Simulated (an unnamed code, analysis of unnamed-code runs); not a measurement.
# Charge state −1 of Zn_S in Al2ZnS4 (Fd-3m), part 2 of 2

Aim: the structure, spin and electronic states of Zn_S in Al2ZnS4 (Fd-3m) with charge −1. The model is a cell of 56 host atoms with 1 S taken out and 1 Zn put in.

unnamed code; plane-wave PAW DFT, PBEsol; relaxation and single points of a defect supercell at fixed charge in a uniform background.

So far: Starting point; Relaxing the atoms, PBEsol.

## Step 3: Single point on the relaxed structure

Level of this step: plane-wave PAW DFT, PBEsol; single point of a charged defect supercell on the structure relaxed with PBEsol; PAW set soft_1 (unnamed code).

Defect states can disperse in a cell of this size, so the energy is taken again at a 2×2×2 shifted mesh, on the relaxed structure. This run also reports how far each state near the gap is spread, and the spin density at the nuclei.

The sampling is now a 2×2×2 shifted mesh.

File qm1_M1.point/input.yaml:

```yaml
crystal:
  checkpoint: "../qm1_M1.relax_smeared.run"
  host: checkpoint
total_charge: -1
basis:
  ecutwfc: 420
  xc_grid: 2
hamiltonian:
  xc: pbesol
  pseudopotentials: { kind: paw, paw: { folder: soft_1 }, xc_functional: pbe }
kpoints:
  mp_grid: { grid: [2, 2, 2], shift: [0.5, 0.5, 0.5] }
magnetization:
  spin_polarized: true
  initial_magnetization: 1
  spin_locking: { lock_magnetization: hard }
scf:
  occupations: { method: fermi_dirac, width: 0.01 }
  max_iter: 100
output:
  forces: true
  eigenvalues: true
  charged_corrections:
    epsilon: 6.54
    static_epsilon: 11.03
    defect_position: [0.384074, 0.615926, 0.615926]
  eigenstates: { localisation: true }
  populations: true
  efg: {}
checkpoint:
  read: "../qm1_M1.relax_smeared.run"
  write: "../qm1_M1.point.run"
  compress: false
  write_wavefunctions: false
  write_every: 100000
```

Command:

```sh
> dft run input.yaml --threads 4 --pin off --max-ram 7536MiB --backend cpu --events-out ev --progress --plain --runs-dir out
```

Numbers of over 12 decimals in the logs are rounded to 6 here.

Log:

```text
[...]
crystal.checkpoint: the structure is that of <dir>, a `relax` run, at its step 24: its result, under pbesol at a charge of -1 e; 56 atoms read, 0 with a starting moment; crystal.structure_sha256 for this input is
[...]
Crystal: 56 atoms, lattice volume = 992.076 Å³
Basis set: ecut = 420 eV, 19381 PW (Γ), exchange–correlation on 144×144×144 points (8 copies of the dense FFT grid, shifted against one another)
Bands: 228, of which v1, the nominal top of the filled ones, is band 172 counted from 1 (171 counted from 0)
Symmetry: 1 space group operations
[...]
k-points: 4 of 8 (time reversal used)
[...]
Stability of the state it starts from, as read at its close in the collinear treatment: not read negative (Ritz values of 1 − χ₀K, real part plus size of imaginary part, from 1.0 to 1.3, by its mixing steps under no symmetry); [...]
Starting moments: Σ|m| = 1 μB on 56 of 56 sites; this step starts from the density that it was given
[...]
iter 1 solved again at ethr=1.53e-4 eV; its pass at ethr=3.10e-3 eV (dr2=5.26e-1 eV) is discarded
[...]
SCF iter  11: F=-65398.733561 eV  HF=-65398.733561 eV  |F-HF|=5.04e-8  |Δ(HF+E_count)|=   2.31e-8  Δρ=1.28e-6 (↑1.28e-6 ↓1.26e-6)  dr2=3.52e-8  dr2_m=4.99e-11  M=1.000 μB ∫|m|=1.018 μB  ethr=1.17e-11  ⟨swp⟩=4.0  Hψ=5178  notcnv=0
SCF 1 converged in 11 iterations: F = -65398.733561 eV  dr2 = 3.52e-8
[...]
SCF converged after 11 iterations
[...]
Magnetization: 1.0000 μB (172.0000 up, 171.0000 down)
Absolute magnetization: 1.0211 μB (∫|ρ↑−ρ↓|, with the PAW one-centre terms)
[...]
Per-site moments (μB) at R_I (Å): [(0.027071, 0.970109), (0.00673711, 0.978057), (0.00695906, 0.987136), [... 53 left out ...]
Free energy (F): -65398.733561 eV
[...]
Internal energy: -65398.732808 eV  (E = F + TS)
E sigma→0 (E₀):  -65398.733184 eV
Entropy (-TS):   -0.000753 eV (-0.013 meV/atom)
Fermi energy:    8.865818 (↑ 8.976457, ↓ 8.599996) eV
[...]
--- Forces (eV/Å), atoms counted from 1 ---
  atom   1  Al     0.01760593     0.39130917     0.03094420
  atom   2  Al    -0.00631917     0.07089669     0.00068269
  [... 3 atoms left out ...]
  atom   6  Al     0.03775330    -0.04030118     0.24559581
  [... 5 atoms left out ...]
  atom  12  Al    -0.38533735    -0.01844497     0.03137194
  [... 5 atoms left out ...]
  atom  18  Zn     0.33650439    -0.32879062    -0.41907104
  [... 7 atoms left out ...]
  atom  26  Zn    -0.05242129     0.01902204    -0.26859704
  [... 6 atoms left out ...]
  atom  33  S     -0.14088072    -0.28461437    -0.14744214
  [... 7 atoms left out ...]
  atom  41  S     -0.18188266    -0.15436101     0.03225999
  [... 2 atoms left out ...]
  atom  44  S      0.14983531     0.17106771     0.03329746
  [... 3 atoms left out ...]
  atom  48  S      0.16802550     0.00260046     0.07302539
  [... 7 atoms left out ...]
  atom  56  S      0.28535005     0.14016430    -0.12476009
  max |Σ_I F_I| component: 5.30e-5 eV/Å
--- PAW observables at the nuclei: V_zz in 10²¹ V/m², potentials from the cell's mean, atoms counted from 1 ---
  atom   1  Al V_zz =    -1.026725   η = 0.3231   by run symmetry: allowed
            electrostatic potential = -1228.157980 V   contact ρ = 10086.350433 e/Å³   contact ρ_s (e/Å³): all electrons +1.275129, valence +1.290934
  [... 8 lines on atoms farther from the defect left out ...]
  atom   6  Al V_zz =    +1.450423   η = 0.2675   by run symmetry: allowed
[...]
atom  12  Al V_zz =    -1.234605   η = 0.2722   by run symmetry: allowed
[...]
atom  18  Zn V_zz =    -5.311317   η = 0.2671   by run symmetry: allowed
[...]
atom  26  Zn V_zz =   -21.918097   η = 0.0607   by run symmetry: allowed
[...]
atom  33  S  V_zz =    -2.841172   η = 0.9561   by run symmetry: allowed
[...]
atom  41  S  V_zz =    +2.291256   η = 0.4203   by run symmetry: allowed
[...]
atom  44  S  V_zz =    +2.270341   η = 0.3998   by run symmetry: allowed
[...]
atom  48  S  V_zz =    +1.886902   η = 0.6752   by run symmetry: allowed
[...]
atom  56  S  V_zz =    -2.916882   η = 0.9034   by run symmetry: allowed
[...]
--- Charged-cell corrections in eV (Makov–Payne, q = -1.000 e, ε = 6.540 of the electrons, 11.030 with the ions) ---
[...]
E_corr1          = +0.313185  (monopole, q²α_M/2εL)
  F Makov-Payne    = n/a  (the rows are of the electrons' constant alone; dft place-levels tells what screens the charge)
[...]
--- Band table (eV; the first three rows and the last of 8) ---
[...]
[... further k-points left out ...]
--- Löwdin populations: 56 sites ---
  site symbol       q [e]    m [muB]
     0     Al      2.8645     0.0852
     1     Al      2.5821     0.0173
  [... 3 atoms left out ...]
     5     Al      2.6205     0.0409
  [... 5 atoms left out ...]
    11     Al      2.8790     0.0785
  [... 5 atoms left out ...]
    17     Zn     10.9627     0.0070
  [... 7 atoms left out ...]
    25     Zn     11.2957     0.0042
  [... 6 atoms left out ...]
    32      S      6.4263     0.0098
  [... 7 atoms left out ...]
    40      S      6.4624     0.0128
  [... 2 atoms left out ...]
    43      S      6.4639     0.0125
  [... 3 atoms left out ...]
    47      S      6.4649     0.0143
  [... 7 atoms left out ...]
    55      S      6.4278     0.0090
  spilling = 0.011788 (of n_electrons = 343.000000)
```

Run time: 3.1 min. Hardware: 4 threads of Arm Neoverse V1, shared host; peak memory 4.5 GiB; 12 min of CPU time.

Under PBEsol at a 2×2×2 shifted mesh the largest force component on this structure is 0.42 eV/Å, so it isn't at rest in these settings.

States next to the filling edge at the first k-point, on the run's own zero (eigenstates.tsv). The participation number counts the atoms that a state is spread over, of 56; bands count from 0.

```csv
spin,band,energy (eV),occupation,participation,largest share on,share
down,165,5.867,1.00,28.1,S32,0.09
down,166,5.960,1.00,34.1,S40,0.05
down,167,6.011,1.00,36.5,S25,0.05
down,168,6.052,1.00,34.6,S27,0.05
down,169,6.171,1.00,11.8,Zn26,0.25
down,170,8.405,1.00,10.3,Zn26,0.22
down,171,8.923,0.00,32.4,Al12,0.10
down,172,9.062,0.00,48.6,Zn26,0.05
down,173,9.154,0.00,34.7,Al6,0.10
down,174,9.302,0.00,35.2,Zn26,0.09
down,175,9.540,0.00,20.0,Zn26,0.15
up,166,5.951,1.00,34.1,S40,0.06
up,167,6.000,1.00,36.6,S25,0.05
up,168,6.042,1.00,34.8,S27,0.05
up,169,6.134,1.00,13.2,Zn26,0.24
up,170,8.352,1.00,10.3,Zn26,0.22
up,171,8.853,1.00,25.9,Al12,0.11
up,172,9.021,0.01,49.3,Zn26,0.05
up,173,9.108,0.00,32.6,Al6,0.11
up,174,9.243,0.00,38.5,Zn26,0.08
up,175,9.479,0.00,21.5,Zn26,0.14
up,176,9.784,0.00,36.6,Zn21,0.08
```

Valence electrons by atom (Löwdin), nearest atoms first, with the excess over far atoms of the same element, which can also hold differences between inequivalent host sites (the log counts sites from 0):

```csv
atom,distance from the centre (Å),electrons,excess
Zn26,0.55,11.296,0.589
Al12,2.50,2.879,0.294
Al1,2.51,2.864,0.280
Al6,2.61,2.621,0.036
Zn18,2.63,10.963,0.256
S33,3.28,6.426,-0.019
S56,3.28,6.428,-0.018
S44,3.42,6.464,0.018
```

The atoms' spheres hold 0.38 of the 1 μB, none over 0.03 μB.

Isotropic hyperfine couplings from the contact spin densities (Fermi contact term with core polarisation, no dipolar part), the largest:

```csv
atom,isotope,distance from the centre (Å),contact spin density (e/Å³),A (MHz)
Al1,27Al,2.51,1.28,220.3
Al12,27Al,2.50,1.22,210.3
Al6,27Al,2.61,0.677,117.0
Al14,27Al,4.34,0.607,104.8
Al15,27Al,4.26,0.553,95.6
Al16,27Al,4.34,0.480,83.0
Al13,27Al,4.34,0.480,82.8
Al5,27Al,5.48,0.451,77.8
Al8,27Al,5.48,0.450,77.8
Al7,27Al,7.35,0.425,73.5
```

From the caveats of place-levels on the PBEsol run of this state at a 2×2×2 shifted mesh, each cut to its opening words:

- charge −1 (1 μB): it parts from the run at its places by a charge that spreads by about 3.2 Å along one vector (1.7 Å or more is wide), by its potential at epsilon 6.54, taken [...]
- charge −1 (1 μB): the host's ions (past the first shell or, of a walk that freed a part, those that it held) aren't shown at rest: they stand up to 0.219 Å off their sites, 0.30 [...]
- charge −1 (1 μB): its sublattices stand up to 0.0990 Å off the host's, which by the two runs' forces adds about +0.08 eV to its energy against the host's, and moves the band [...]
- charge −1 (1 μB): its moments are held at its close (magnetization.spin_locking), by a field of 0.093 eV a Bohr magneton, and its energy and levels are of the state that this [...]

## Step 4: Summary of results

| Item | Value |
| --- | --- |
| charge | −1 |
| total moment | 1.00 μB, locked in the input |
| energy gained in the first finished relaxation of this state as set up | 1.34 eV, from the randomly displaced start |
| largest displacement from the ideal sites | 0.54 Å |
| neighbours of Zn26 | Zn 2.32, Al 2.57, Al 2.60, S 3.08, S 3.10, Al 3.16 Å |
| move of Zn26 off its site | 0.54 Å |
| states at the filling edge | highest filled above lowest empty |

What this shows: At charge −1 the cell relaxes by 1.34 eV from its start (a figure that depends in part on that start) in its first finished relaxation; after the last one (PBEsol) atoms stand up to 0.54 Å from the ideal sites. place-levels (PBEsol) holds charge −1 at 1 μB, and puts (−1/−2) at 2.37 eV (with band filling) above the valence top, with a gap of 2.37 eV. The energy fell by 1.344 eV from the randomly displaced start; against the sites as typed, Zn26 ends farthest off, by 0.54 Å, once the mean shift is taken out. Against a neutral run at the same places, place-levels reads the difference in charge as wide (3.16 Å where it is widest against the cell, wide from 1.73 Å); the carrier so read can be that of either run. Under PBEsol at a 2×2×2 shifted mesh, the highest filled level lies above the lowest empty one, over k-points or spin channels, under a smearing of 0.01 eV. Under PBEsol the spin or a carrier reads as spread out; as far as it is, those hyperfine couplings shrink as the cell grows and aren't those of a centre alone. Limits: PBEsol makes the gap too small and tends to spread out bound carriers; force components of up to 0.42 eV/Å remain in a run at the final settings.

[Logs are printed without paths, hosts, clocks, repeated set-up lines and the standing remarks that a program may print on its own settings, such as how far it seeks lower states.]

[Hosts, paths, dates, database ids (printed as entryN), source tags and the programs' standing remarks are cut or masked in the printed files.]

[A defect's name tells the site on which it was built; relaxed atoms can leave that site.]

[For some hosts the program warned that the k-mesh of the response run may be too coarse for force constants and the static dielectric constant; such warnings are not shown here.]
